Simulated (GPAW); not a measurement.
## Ba2HN: what the settings do to the optical spectrum

Aim: to see which settings the spectrum of Ba2HN depends on, and what each costs.

Main program and level: GPAW 26.7.0; DFT, PBE, plane-wave PAW (GPAW data sets), scalar-relativistic, RPA, optical limit.

This is a report of a sequence of runs, with most program output left out.

## 1. Set-up

The structure is trigonal, space group R-3m (No. 166). Conventional cell: a = 4.026 Å, b = 4.026 Å, c = 20.493 Å, α = 90.00°, β = 90.00°, γ = 120.00°. Ba has 3 N at 2.77 Å and 3 H at 3.01 Å nearest. N has 6 Ba at 2.77 Å nearest. Nearest to H lie 6 Ba at 3.01 Å. Farther neighbours and most contacts between anions are not listed.

Structure file:

```cif
data_structure
_symmetry_space_group_name_H-M 'R-3m:H'
_symmetry_Int_Tables_number 166
_cell_length_a 4.0260
_cell_length_b 4.0260
_cell_length_c 20.4930
_cell_angle_alpha 90.000
_cell_angle_beta 90.000
_cell_angle_gamma 120.000
_cell_volume 287.66
loop_
_atom_site_label
_atom_site_type_symbol
_atom_site_symmetry_multiplicity
_atom_site_Wyckoff_symbol
_atom_site_fract_x
_atom_site_fract_y
_atom_site_fract_z
_atom_site_occupancy
Ba1 Ba 6 c 0.00000 0.00000 0.75996 1
N1 N 3 b 0.66667 0.33333 0.83333 1
H1 H 3 a 0.00000 0.00000 0.00000 1
```

## 2. Ground state

First the ground state: is it a metal or has it a gap?

This step: DFT, PBE, plane-wave PAW (GPAW data sets), scalar-relativistic, ground state (GPAW 26.7.0).

Contents of gs.py:

```python
from ase import Atoms
from ase.dft.bandgap import bandgap
from gpaw import GPAW, PW, FermiDirac

atoms = Atoms(['Ba', 'Ba', 'N', 'H'],
              cell=[[2.013000000018, 1.162206091889, 6.831000000000],
                    [-2.013000000018, 1.162206091889, 6.831000000000],
                    [0.000000000000, -2.324412183779, 6.831000000000]],
              scaled_positions=[[0.759960000000, 0.759960000000, 0.759960000000],
                                [0.240040000000, 0.240040000000, 0.240040000000],
                                [0.500000000000, 0.500000000000, 0.500000000000],
                                [0.000000000000, 0.000000000000, 0.000000000000]],
              pbc=[True, True, True])
atoms.calc = GPAW(mode=PW(500), xc='PBE', kpts={'size': (7, 7, 7), 'gamma': True},
                  occupations=FermiDirac(0.05), maxiter=150, txt='gs.txt')
print('energy (eV)', atoms.get_potential_energy())
print('Fermi level (eV)', atoms.calc.get_fermi_level())
print('valence electrons', atoms.calc.get_number_of_electrons())
print('gap (eV)', bandgap(atoms.calc, output=None)[0])
print('direct gap (eV)', bandgap(atoms.calc, direct=True, output=None)[0])
atoms.calc.write('gs.gpw')
```

Command:

```console
$ OMP_NUM_THREADS=1 python gs.py
```

The job ended after 100 s (1 thread of Arm Neoverse V1, shared host; peak memory 0.26 GiB).

Read-outs, printed or worked out from the files:

- energy: -16.87 eV
- Fermi energy: 7.231 eV
- gap on the k-mesh: 1.183 eV
- direct gap on the mesh: 1.340 eV
- electrons: 26

There is a gap, 1.18 eV on this mesh (points off the mesh can give less), so no carriers' term is needed.

## 3. Bands for the response

At the fixed density, many empty bands are solved on the mesh of the response, since the spectrum sums over them.

This step: DFT, PBE, plane-wave PAW (GPAW data sets), scalar-relativistic, bands at fixed density (GPAW 26.7.0).

Contents of nscf.py:

```python
from ase.dft.bandgap import bandgap
from gpaw import GPAW, FermiDirac

calc = GPAW('gs.gpw').fixed_density(kpts={'size': (9, 9, 9), 'gamma': True}, nbands=65, convergence={'bands': 59},
                                    occupations=FermiDirac(0.001), txt='nscf.txt')
print('gap (eV)', bandgap(calc, output=None)[0])
print('direct gap (eV)', bandgap(calc, direct=True, output=None)[0])
print('top band over the Fermi level (eV)', min(calc.get_eigenvalues(kpt=k)[58] for k in range(len(calc.get_ibz_k_points()))) - calc.get_fermi_level())
calc.write('full.gpw', mode='all')
```

Command:

```console
$ OMP_NUM_THREADS=1 python nscf.py
```

The job ended after 14 min (1 thread; peak memory 0.49 GiB).

Read-outs, printed or worked out from the files:

* gap on the k-mesh: 1.125 eV
* direct gap on the mesh: 1.339 eV

## 4. Dielectric function, RPA

Transitions between filled and empty bands, summed over the zone, give the optical response, so mesh, band count and broadening shape it.

The induced potential is part of this response.

This step: DFT, PBE, plane-wave PAW (GPAW data sets), scalar-relativistic, RPA, optical limit (GPAW 26.7.0).

Contents of df.py:

```python
from gpaw.response.df import DielectricFunction

df = DielectricFunction('full.gpw', frequencies={'type': 'nonlinear', 'domega0': 0.03, 'omega2': 8},
                        ecut=60,
                        eta=0.1,
                        nbands=59,
                        txt='df.txt')
for direction in ['x', 'z']:
    df.get_dielectric_function(xc='RPA', direction=direction, filename=f'df_{direction}.csv')
```

Command:

```console
$ OMP_NUM_THREADS=1 python df.py
```

It took 2.6 min on 1 thread; peak memory 0.57 GiB.

Numbers from this step:

| Quantity | Value |
| --- | --- |
| electronic dielectric constant ε∞, mean over x, y and z (by symmetry where fewer were run) | 6.382 |
| main peak of Im epsilon, first axis | 3.092 eV |

The Im ε has structure finer than the step of the table below, so its rows give means over 0.5 eV, whole bins alone (the curve runs from 0 to 21.9 eV). Peaks (eV: height): E ∥ x 3.10: 6.54, 4.93: 5.50; E ∥ z 2.51: 7.00, 3.26: 6.55, 6.44: 4.97.

Values under the direct gap are tails of Lorentzian lines. Im ε against photon energy; means over each step:

```
photon energy (eV)   E ∥ x   E ∥ z
               0.5  0.0611  0.0494
               1.0   0.191   0.154
               1.5    1.18   0.761
               2.0    3.36    2.44
               2.5    5.66    6.19
               3.0    6.15    5.32
               3.5    5.13    4.78
               4.0    4.87    2.74
               4.5    4.47    2.27
               5.0    5.26    2.64
               5.5    4.41    3.06
               6.0    4.14    3.71
               6.5    3.38    4.37
               7.0    2.96    4.26
               7.5    3.08    3.90
               8.0    2.58    3.69
               8.5    2.13    2.32
               9.0    1.54    1.41
               9.5    1.18    1.04
              10.0    1.01   0.905
              10.5   0.977   0.799
              11.0   0.809   0.543
              11.5   0.647   0.404
              12.0   0.585   0.469
              12.5   0.702   0.706
              13.0   0.661   0.598
              13.5    1.05   0.747
              14.0    1.36   0.958
              14.5    1.27    1.37
              15.0    1.08    1.22
              15.5    1.24   0.974
              16.0    1.21   0.972
              16.5    1.21    1.12
              17.0    1.17    1.01
              17.5    1.05    1.07
              18.0    1.00    1.19
              18.5   0.991   0.950
              19.0   0.937   0.874
              19.5   0.943   0.924
              20.0   0.992   0.995
              20.5    1.03    1.18
              21.0    1.14    1.32
              21.5    1.25    1.47
```

## 5. ALDA kernel

The adiabatic LDA kernel adds short-range exchange and correlation to the response; in crystals it binds no excitons.

This step: DFT, PBE, plane-wave PAW (GPAW data sets), scalar-relativistic, linear-response TDDFT with the ALDA kernel, optical limit (GPAW 26.7.0).

df.py: that of step 4 with these lines changed.

```diff
@@ -8,2 +8,2 @@
 for direction in ['x', 'z']:
-    df.get_dielectric_function(xc='RPA', direction=direction, filename=f'df_{direction}.csv')
+    df.get_dielectric_function(xc='ALDA', direction=direction, filename=f'df_{direction}.csv')
```

Command:

```console
$ OMP_NUM_THREADS=1 python df.py
```

It took 2.8 min on 1 thread; peak memory 1.4 GiB.

Read-outs, printed or worked out from the files:

```
electronic dielectric constant ε∞, mean over x, y and z (by symmetry where fewer were run) : 6.740
```

The Im ε, E ∥ x has structure finer than the step of the table below, so its rows give means over 1 eV, whole bins alone (the curve runs from 0 to 21.9 eV). Peaks (eV: height): base run 3.1: 6.54, 4.9: 5.50; ALDA kernel 3.1: 6.86, 3.8: 6.02, 4.9: 6.35.

The runs together, line E ∥ x. The Im ε, E ∥ x by photon energy; means over each step:

```csv
photon energy (eV),base run,ALDA kernel
1,0.282,0.315
2,3.46,3.89
3,5.82,6.15
4,4.76,5.15
5,4.99,5.49
6,4.03,4.09
7,3.00,2.99
8,2.68,2.57
9,1.58,1.55
10,1.01,0.998
11,0.815,0.750
12,0.627,0.654
13,0.720,0.802
14,1.31,1.56
15,1.15,1.33
16,1.23,1.38
17,1.15,1.19
18,1.02,1.04
19,0.943,0.990
20,0.988,1.09
21,1.13,1.36
```

ε∞ goes from 6.38 to 6.74 and the main peak stays at 3.09 eV, at about the same cost with the bands' step included (this step alone took 2.8 min, against 2.6 min).

## 6. What came out

```yaml
electronic_dielectric_constant_eps_infinity_mean_over_x_y_and_z_by_symmetry_where_fewer_were_run_rpa: 6.38
main_peak_of_im_epsilon_first_axis: 3.09 eV
```

**Reading.** ε∞ moves in “ALDA kernel” (+6 %). On the mesh the gap is 1.13 eV and the least direct gap 1.34 eV, so on this mesh the band edges lie at different points. In the base spectrum excitons and phonon-assisted transitions are missing; PBE gaps are as a rule too small, which pulls the onset down and ε∞ up. Spin-orbit coupling is left out although heavy atoms are present. The sum runs over mesh points, so small or evenly spaced maxima can still be ripples of the mesh.

[Machine, clock and banner lines and Python warnings are left out of the logs.]

[Logs are printed without paths, hosts, clocks, repeated set-up lines and the standing remarks that a program may print on its own settings, such as how far it seeks lower states.]

[Hosts, paths, dates, database ids (printed as entryN), source tags and the programs' standing remarks are cut or masked in the printed files.]
